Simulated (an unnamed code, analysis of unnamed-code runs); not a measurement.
**monolayer Cu2SO4 with V_Cu (site 1)**

Question: what does V_Cu (site 1) cost in monolayer Cu2SO4, which spin state does it take, and where do its states lie against the vacuum level? Model: a cell of 42 host atoms with 1 Cu taken out, with vacuum above and below.

Program: the unnamed code. Level of theory: plane-wave PAW DFT, PBEsol; supercells relaxed in a periodic cell with vacuum, the primitive cell and the final single points with the Coulomb interaction cut along the normal. Results are calculated unless marked as measured.

Most raw output is cut from this account.

## Step 1: Set-up

The cell holds 41 atoms: 11 Cu, 6 S and 24 O. Cell: a = 11.502 Å, b = 13.591 Å, c = 30.000 Å, α = 90.0°, β = 90.0°, γ = 113.2°. It derives from Cu2SO4 (Cu2SO4 monolayer (from Fddd)), repeated 2×3×1. Vacuum lies along c. Nearest the centre at fractional (0.500, 0.500, 0.477): O34 at 1.83 Å, O12 at 1.83 Å, Cu35 at 2.65 Å, Cu29 at 2.65 Å, S10 at 2.96 Å, S30 at 2.96 Å, O13 at 3.11 Å, O31 at 3.11 Å.

Coordinates:

```xyz
41
Lattice="11.5015 -0.0469 0.0000 -5.3020 12.5138 0.0000 0.0000 0.0000 30.0000" Properties=species:S:1:pos:R:3
Cu    0.0000    0.0000   15.6918
Cu   -0.8837    2.0856   14.3082
S     1.9917    2.0739   15.0000
O     1.5447    0.9621   15.8914
O     3.1014    1.6216   14.1086
O     2.4387    3.1857   15.8914
O     0.8820    2.5262   14.1086
Cu   -1.7673    4.1713   15.6918
Cu   -2.6510    6.2569   14.3082
S     0.2244    6.2452   15.0000
O    -0.2226    5.1333   15.8914
O     1.3341    5.7929   14.1086
O     0.6714    7.3570   15.8914
O    -0.8854    6.6974   14.1086
Cu   -3.5347    8.3425   15.6918
Cu   -4.4184   10.4281   14.3082
S    -1.5430   10.4164   15.0000
O    -1.9900    9.3046   15.8914
O    -0.4333    9.9641   14.1086
O    -1.0960   11.5282   15.8914
O    -2.6527   10.8687   14.1086
Cu    5.7508   -0.0235   15.6918
Cu    4.8671    2.0622   14.3082
S     7.7425    2.0504   15.0000
O     7.2955    0.9386   15.8914
O     8.8522    1.5982   14.1086
O     8.1895    3.1623   15.8914
O     6.6327    2.5027   14.1086
Cu    3.9834    4.1478   15.6918
S     5.9751    6.2217   15.0000
O     5.5281    5.1098   15.8914
O     7.0848    5.7694   14.1086
O     6.4221    7.3335   15.8914
O     4.8654    6.6740   14.1086
Cu    2.2161    8.3190   15.6918
Cu    1.3324   10.4047   14.3082
S     4.2078   10.3929   15.0000
O     3.7608    9.2811   15.8914
O     5.3175    9.9407   14.1086
O     4.6548   11.5048   15.8914
O     3.0980   10.8452   14.1086
```

The cell's shortest repeat is 11.5 Å.

## Step 2: The perfect sheet

One layer is cut from the bulk crystal and relaxed, atoms and in-plane cell, with the Coulomb interaction cut along the normal so that the layer doesn't feel its images.

cell/input.yaml reads:

```yaml
crystal:
  lattice:
    - [5.903236, 0.0, 0.0]
    - [-1.79691, 4.241023, 0.0]
    - [0.0, 0.0, 25.774454]
  atoms:
    - { symbol: Cu, position: [0.0, 0.0, 0.5301221] }
    - { symbol: Cu, position: [0.0, 0.5, 0.4698779] }
    - { symbol: S, position: [0.5, 0.5, 0.5] }
    - { symbol: O, position: [0.343449, 0.236927, 0.5344227] }
    - { symbol: O, position: [0.656551, 0.393478, 0.4655773] }
    - { symbol: O, position: [0.656551, 0.763073, 0.5344227] }
    - { symbol: O, position: [0.343449, 0.606522, 0.4655773] }
  periodic: [true, true, false]
basis:
  ecutwfc: 420
  xc_grid: 2
hamiltonian:
  xc: pbesol
kpoints:
  mp_grid: { grid: [8, 8, 1] }
scf:
  occupations: { method: fermi_dirac, width: 0.02 }
  max_iter: 80
relax:
  f_tol: 0.005
  max_steps: 60
  cell: {}
output:
  forces: true
checkpoint:
  write: "../cell.run"
  compress: false
  write_wavefunctions: false
  write_every: 100000
```

Started as:

```
$ dft run input.yaml --threads 4 --pin off --max-ram 10362MiB --backend cpu --events-out ev --progress --plain --runs-dir out
```

Elapsed: 75 s, on 4 threads of Intel Xeon Platinum 8488C (Sapphire Rapids), shared host; peak memory 1.3 GiB; 4.7 min of CPU time.

The in-plane vectors went from 5.903 and 4.606 Å, as in the bulk, to 5.751 and 4.530 Å; the layer is 1.78 Å thick between its outer atoms.

## Step 3: Does the sheet stay flat and symmetric?

The defect-free supercell is relaxed from atoms displaced by 0.08 Å at random. A buckling or a charge-density wave of the sheet itself would otherwise be counted to the defect.

pristine.relax/input.yaml reads:

```yaml
crystal:
  lattice:
    - [11.5015029622, -0.0469201241, 0.0]
    - [-5.302046635, 12.5137627684, 0.0]
    - [0.0, 0.0, 14.0]
  atoms:
    - { symbol: Cu, position: [0.0, 0.0, 0.5494128261] }
    - { symbol: Cu, position: [0.0, 0.1666666667, 0.4505871739] }
    - { symbol: S, position: [0.25, 0.1666666667, 0.5] }
    - { symbol: O, position: [0.1700390103, 0.077517335, 0.5636706172] }
[... 32 atom lines left out ...]
    - { symbol: Cu, position: [0.5, 0.8333333333, 0.4505871739] }
    - { symbol: S, position: [0.75, 0.8333333333, 0.5] }
    - { symbol: O, position: [0.6700390103, 0.7441840017, 0.5636706172] }
    - { symbol: O, position: [0.8299609897, 0.7974913282, 0.4363293828] }
    - { symbol: O, position: [0.8299609897, 0.922482665, 0.5636706172] }
    - { symbol: O, position: [0.6700390103, 0.8691753385, 0.4363293828] }
basis:
  ecutwfc: 420
  xc_grid: 2
hamiltonian:
  xc: pbesol
kpoints:
  mp_grid: { grid: [2, 1, 1] }
scf:
  occupations: { method: fermi_dirac, width: 0.01 }
  max_iter: 80
output:
  forces: true
relax:
  f_tol: 0.015
  max_steps: 100
  random_displacement: { amplitude: 0.08, seed: 4536 }
```

Run time: 1.7 min. Hardware: 4 threads; peak memory 4.4 GiB; 6.4 min of CPU time.

At a 2×1×1 Γ-centred mesh the symmetric supercell lies within 1 meV an atom of the primitive cell's dense mesh.

It returns to the energy of the symmetric cell, so the symmetric sheet is kept as the host.

## Step 4: Band edges against the vacuum level

With the interaction cut along the normal, the potential far from the sheet is the zero of energy, so band edges and defect states of different cells share one scale, as long as a cell has no dipole along the normal.

host/input.yaml reads:

```yaml
crystal:
  lattice:
    - [5.7507514811, -0.0234600621, 0.0]
    - [-1.7673488783, 4.1712542561, 0.0]
    - [0.0, 0.0, 30.0]
  atoms:
    - { symbol: Cu, position: [0.0, 0.0, 0.5230593188] }
    - { symbol: Cu, position: [0.0, 0.5, 0.4769406812] }
    - { symbol: S, position: [0.5, 0.5, 0.5] }
    - { symbol: O, position: [0.3400780206, 0.2325520051, 0.5297129547] }
    - { symbol: O, position: [0.6599219794, 0.3924739845, 0.4702870453] }
    - { symbol: O, position: [0.6599219794, 0.7674479949, 0.5297129547] }
    - { symbol: O, position: [0.3400780206, 0.6075260155, 0.4702870453] }
  periodic: [true, true, false]
basis:
  ecutwfc: 420
  xc_grid: 2
hamiltonian:
  xc: pbesol
kpoints:
  mp_grid: { grid: [4, 3, 1] }
  band_path: { path: [VBM, CBM], npoints: 1 }
scf:
  occupations: { method: fixed }
  max_iter: 80
output:
  forces: true
  eigenvalues: true
  write_potential: true
  volumetric_format: npy
```

The job ended after 21 s (4 threads; peak memory 1.2 GiB).

The band edges were searched for over the zone, on the density of this mesh. The valence top lies 5.44 eV and the conduction bottom 3.28 eV below the vacuum level: a gap of 2.16 eV.

## Step 5: Relaxing the neutral defect

Atoms start from random displacements, so no symmetry is imposed. The relaxation runs in a plain periodic cell, 16 Å high against 30 Å with the cut-off, with 14 Å between the perfect sheet and its image; that is cheaper, but a defect with a dipole feels the field of its images there. The electron count is odd, and the moment is held at 1 μB.

q0_M1.relax/input.yaml reads:

```yaml
crystal:
  lattice:
    - [11.50150296, -0.04692012, 0.0]
    - [-5.30204664, 12.51376277, 0.0]
    - [0.0, 0.0, 16.0]
  atoms:
    - { symbol: Cu, position: [0.0, 0.0, 0.54323622] }
    - { symbol: Cu, position: [0.0, 0.16666667, 0.45676378] }
    - { symbol: S, position: [0.25, 0.16666667, 0.5] }
    - { symbol: O, position: [0.17003901, 0.07751734, 0.55571179] }
    - { symbol: O, position: [0.32996099, 0.13082466, 0.44428821] }
    - { symbol: O, position: [0.32996099, 0.255816, 0.55571179] }
    - { symbol: O, position: [0.17003901, 0.20250867, 0.44428821] }
    - { symbol: Cu, position: [0.0, 0.33333333, 0.54323622] }
[... 29 atom lines left out ...]
    - { symbol: O, position: [0.67003901, 0.744184, 0.55571179] }
    - { symbol: O, position: [0.82996099, 0.79749133, 0.44428821] }
    - { symbol: O, position: [0.82996099, 0.92248266, 0.55571179] }
    - { symbol: O, position: [0.67003901, 0.86917534, 0.44428821] }
basis:
  ecutwfc: 420
  xc_grid: 2
hamiltonian:
  xc: pbesol
kpoints:
  mp_grid: { grid: [2, 1, 1] }
magnetization:
  spin_polarized: true
  initial_magnetization: 1
  spin_locking: { lock_magnetization: hard }
scf:
  occupations: { method: fixed }
  max_iter: 80
output:
  forces: true
relax:
  f_tol: 0.03
  max_steps: 80
  random_displacement: { amplitude: 0.08, seed: 4486 }
```

Wall time 5.8 min (4 threads); peak memory 7.5 GiB; 22 min of CPU time.

In the next tables energies count from the displaced start, and moves from the positions in the input.

The steps of the relaxation:

```csv
step,energy less that of the first step (eV),largest force component (eV/Å)
1,0.0000,7.2137
2,-1.6298,5.0744
3,-3.0563,0.8883
4,-3.1218,0.2625
5,-3.1047,0.7811
6,-3.1359,0.0616
7,-3.1382,0.0048
```

Relaxation step 5 was tried and not accepted.

The atoms that moved most (Å, from the sites as typed, ahead of the random displacement, the mean shift of all atoms taken out):

```csv
atom,dx,dy,dz,length
O11,-0.084,0.066,0.051,0.118
O33,0.079,-0.061,0.051,0.113
Cu29,0.072,-0.042,0.023,0.086
Cu35,-0.072,0.045,0.012,0.086
O34,-0.005,0.007,0.076,0.077
O12,-0.006,-0.017,0.064,0.066
O38,-0.055,0.029,0.015,0.064
O31,0.045,-0.035,0.011,0.058
```

Neighbours of the ideal centre at the end:

```csv
atom,distance (Å)
O34,1.827
O12,1.830
Cu35,2.717
Cu29,2.722
S10,2.935
S30,2.942
O13,3.147
O31,3.164
```

With the common shift of the atoms taken out, the largest displacement is 0.12 Å, and the sheet with its defect is 0.10 Å thicker than the perfect one.

## Step 6: Energies and states on the vacuum scale

Single points with the cut-off give energies without the images along the normal, and levels against the vacuum; the images in the plane remain.

The cell differs from the one that the last finished run ended in (c 16.000 → 30.000 Å).

q0_M1.point.pbesol/input.yaml reads:

```yaml
crystal:
  lattice:
    - [11.50150296, -0.04692012, 0.0]
    - [-5.30204664, 12.51376277, 0.0]
    - [0.0, 0.0, 30.0]
  atoms:
    - { symbol: Cu, position: [0.00055591, 0.00040791, 0.52238492] }
    - { symbol: Cu, position: [0.00385399, 0.16964656, 0.47710211] }
[... 7 atom lines left out ...]
    - { symbol: S, position: [0.25156409, 0.50013631, 0.49915963] }
[... 1 atom line left out ...]
    - { symbol: O, position: [0.32926712, 0.46286551, 0.47223964] }
[... 16 atom lines left out ...]
    - { symbol: Cu, position: [0.50515141, 0.33005899, 0.52365333] }
    - { symbol: S, position: [0.74884808, 0.49982718, 0.49948221] }
[... 3 atom lines left out ...]
    - { symbol: O, position: [0.67035488, 0.53644901, 0.4726477] }
    - { symbol: Cu, position: [0.49592135, 0.67035034, 0.52328838] }
[... 5 atom lines left out ...]
    - { symbol: O, position: [0.66993153, 0.87031874, 0.46997104] }
  periodic: [true, true, false]
basis:
  ecutwfc: 420
  xc_grid: 2
hamiltonian:
  xc: pbesol
kpoints:
  mp_grid: { grid: [2, 1, 1] }
magnetization:
  spin_polarized: true
  initial_magnetization: 1
  spin_locking: { lock_magnetization: hard }
scf:
  occupations: { method: fixed }
  max_iter: 80
output:
  forces: true
  eigenvalues: true
  eigenstates: { localisation: true }
  populations: true
  band_densities: [{ bands: [v1, v1] }, { bands: [c1, c1] }]
  dos: { e_range: [-4, 4], de: 0.05, method: smearing }
  write_density: true
  write_potential: true
  volumetric_format: npy
checkpoint:
  write: "../q0_M1.point.pbesol.run"
  compress: false
  write_wavefunctions: false
  write_every: 100000
```

The job ended after 3.3 min (4 threads; peak memory 7.1 GiB; 12 min of CPU time).

With the cut-off the largest force on the relaxed structure is 0.015 eV/Å, so the structure stays at rest.

States next to the filling edge at the first k-point, on the run's own zero (eigenstates.tsv). The participation number counts the atoms that a state is spread over, of 41; bands count from 0.

```csv
spin,band,energy (eV),occupation,participation,largest share on,share
down,188,-6.323,1.00,8.2,Cu35,0.23
down,189,-6.284,1.00,8.9,Cu29,0.20
down,190,-6.138,1.00,10.7,Cu8,0.15
down,191,-6.101,1.00,8.6,Cu1,0.26
down,192,-5.981,1.00,12.2,Cu9,0.18
down,193,-5.887,1.00,6.4,Cu29,0.24
down,194,-5.696,0.00,17.3,Cu9,0.09
down,195,-3.423,0.00,23.0,Cu22,0.09
down,196,-2.908,0.00,17.6,Cu16,0.12
down,197,-2.780,0.00,13.5,Cu1,0.20
down,198,-2.688,0.00,17.7,Cu23,0.12
up,189,-6.335,1.00,9.3,Cu29,0.20
up,190,-6.248,1.00,13.3,Cu16,0.11
up,191,-6.211,1.00,10.5,Cu9,0.19
up,192,-6.129,1.00,17.7,Cu35,0.09
up,193,-6.002,1.00,6.6,Cu29,0.24
up,194,-5.833,1.00,16.7,Cu36,0.10
up,195,-3.470,0.00,23.5,Cu22,0.09
up,196,-2.949,0.00,17.3,Cu16,0.12
up,197,-2.822,0.00,13.2,Cu1,0.19
up,198,-2.723,0.00,17.2,Cu23,0.12
up,199,-2.573,0.00,13.6,Cu22,0.20
```

Löwdin populations of the atoms near the centre, and their excess over far atoms of the same element, which can also hold differences between inequivalent host sites (the log counts sites from 0):

```csv
atom,distance from the centre (Å),electrons,excess
O34,1.83,6.712,-0.038
O12,1.83,6.712,-0.039
Cu35,2.72,18.302,-0.018
Cu29,2.72,18.302,-0.018
S10,2.93,3.542,0.021
S30,2.94,3.543,0.021
O13,3.15,6.773,0.023
O31,3.16,6.773,0.023
```

The largest moments in the atoms' spheres: Cu9 0.13, Cu15 0.10, Cu8 0.10, Cu36 0.06, Cu23 0.06, Cu29 0.06 μB.

Spin density in the ca plane at fractional y = 0.500, through the centre, with atoms of Cu and S within 0.45 Å of it.

Ten even steps from '0' (0.00 e/Å³) to '9' (0.43 e/Å³), each cell a mean:
```
00000000000000000000016200000000000000000000
00000000000000000000000000000000000000000000
00000000000000000000000000000000000000000000
00000000000000000000000000000000000000000000
00000000000000000000000000000000000000000000
00000000000000000000000000000000000000000000
00000000000000000000000000000000000000000000
00000000000000000000000000000000000000000000
00000000000000000000000000000000000000000000
00000000000000000000000000000000000000000000
00000000000000000000000000000000000000000000
00000000000000000000000000000000000000000000
00000000000000000000000000000000000000000000
00000000000000000000000000000000000000000000
00000000000000000000000000000000000000000000
00000000000000000000000000000000000000000000
00000000000000000000000000000000000000000000
00000000000000000000000000000000000000000000
00000000000000000000000000000000000000000000
00000000000000000000000000000000000000000000
00000000000000000000000000000000000000000000
00000000000000000000000000000000000000000000
00000000000000000000002000000000000000000000
00000000000000000000019300000000000000000000
```
Columns run along c (16.0 Å, from fractional 0.21 to 0.74 of the cell), rows up along a (11.5 Å). Atoms in or near the plane, at fractional coordinates: Cu at (0.48, 0.00), S at (0.50, 0.25), S at (0.50, 0.75).

Valence density in the ca plane at fractional y = 0.500, through the centre, with atoms of Cu and S within 0.45 Å of it. It is the smooth field of the valence electrons, not physical close to the nuclei.

Ten steps, logarithmic in the rise over the least value, from '0' (0 e/Å³) to '9' (47 e/Å³), each cell a mean:
```
00000000000000000000268730000000000000000000
00000000000000000000123210000000000000000000
00000000000000000000133210000000000000000000
00000000000000000000244211000000000000000000
00000000000000000000123322110000000000000000
00000000000000000000012212210000000000000000
00000000000000000000012222210000000000000000
00000000000000000000134321100000000000000000
00000000000000000000234210000000000000000000
00000000000000000000012100000000000000000000
00000000000000000000000000000000000000000000
00000000000000000000000000000000000000000000
00000000000000000000000000000000000000000000
00000000000000000000000000000000000000000000
00000000000000000000122200000000000000000000
00000000000000000000234311000000000000000000
00000000000000000000123322100000000000000000
00000000000000000000012212210000000000000000
00000000000000000000012222210000000000000000
00000000000000000000233321100000000000000000
00000000000000000000233210000000000000000000
00000000000000000000122100000000000000000000
00000000000000000000135420000000000000000000
00000000000000000000379841000000000000000000
```
Columns run along c (16.0 Å, from fractional 0.21 to 0.74 of the cell), rows up along a (11.5 Å). Atoms in or near the plane, at fractional coordinates: Cu at (0.48, 0.00), S at (0.50, 0.25), S at (0.50, 0.75).

Electrostatic potential energy in the ca plane at fractional y = 0.500, through the centre, with atoms of Cu and S within 0.45 Å of it. With pseudopotentials it is smooth inside the atoms' cores, unlike the true potential.

Ten even steps from '0' (-37 eV) to '9' (1 eV), each cell a mean:
```
99999999999999999998400027999999999999999999
99999999999999999998753478999999999999999999
99999999999999999999844788999999999999999999
99999999999999999999700467899999999999999999
99999999999999999999852102589999999999999999
99999999999999999999971000279999999999999999
99999999999999999999972000379999999999999999
99999999999999999999820134789999999999999999
99999999999999999999820588999999999999999999
99999999999999999999988999999999999999999999
99999999999999999999999999999999999999999999
99999999999999999999999999999999999999999999
99999999999999999999999999999999999999999999
99999999999999999999999999999999999999999999
99999999999999999999965899999999999999999999
99999999999999999999710367899999999999999999
99999999999999999999851001589999999999999999
99999999999999999999971000279999999999999999
99999999999999999999972000379999999999999999
99999999999999999999721334789999999999999999
99999999999999999999710588899999999999999999
99999999999999999999865788999999999999999999
99999999999999999998620158999999999999999999
99999999999999999997300017899999999999999999
```
Columns run along c (16.0 Å, from fractional 0.21 to 0.74 of the cell; values clipped at the 3rd and 97th percentile), rows up along a (11.5 Å). Atoms in or near the plane, at fractional coordinates: Cu at (0.48, 0.00), S at (0.50, 0.25), S at (0.50, 0.75).

Formation energy from total energies, with Cu (fcc) as references:

```csv
total moment (μB),formation energy (eV)
1,0.16
```

## Step 7: What came out

* valence top of the perfect sheet below vacuum: 5.44 eV
* gap of the perfect sheet (PBEsol): 2.16 eV
* largest displacement, common shift taken out: 0.12 Å
* atoms nearest to the centre: O 1.83, O 1.83, Cu 2.72, Cu 2.72, S 2.93, S 2.94 Å
* formation energy, elements as references (PBEsol): 0.16 eV
* moment of the lowest state among those obtained: 1 μB
* levels over 0.1 eV inside the gap, on about a quarter of the atoms or fewer: 0
* further levels over 0.1 eV inside the gap, spread wider: 2

What this shows: Under PBEsol the neutral defect costs 0.16 eV against the perfect sheet and the elements' reference phases, with the moment held at 1 μB, the only one obtained. At the first k-point no level inside the gap and clear of its edges is confined to about a quarter of the atoms or fewer. 2 more levels lie inside the gap, spread over more atoms. Not obtained: single point, charge 0, HSE06 at 1 μB (time limit). What this leaves open: the images lie 11.5 Å apart in the plane; semilocal functionals make the gap too small and spread bound carriers; Kohn–Sham levels are not transition levels, and excitons, strong in sheets, are left out; a free-standing sheet, no substrate.

[Logs are printed without paths, hosts, clocks, repeated set-up lines and the standing remarks that a program may print on its own settings, such as how far it seeks lower states.]

[Hosts, paths, dates, database ids (printed as entryN), source tags and the programs' standing remarks are cut or masked in the printed files.]

[Maps of the electrostatic potential energy from the unnamed code leave out the sawtooth potential of an applied field or a dipole correction, so their vacuum need not be flat.]
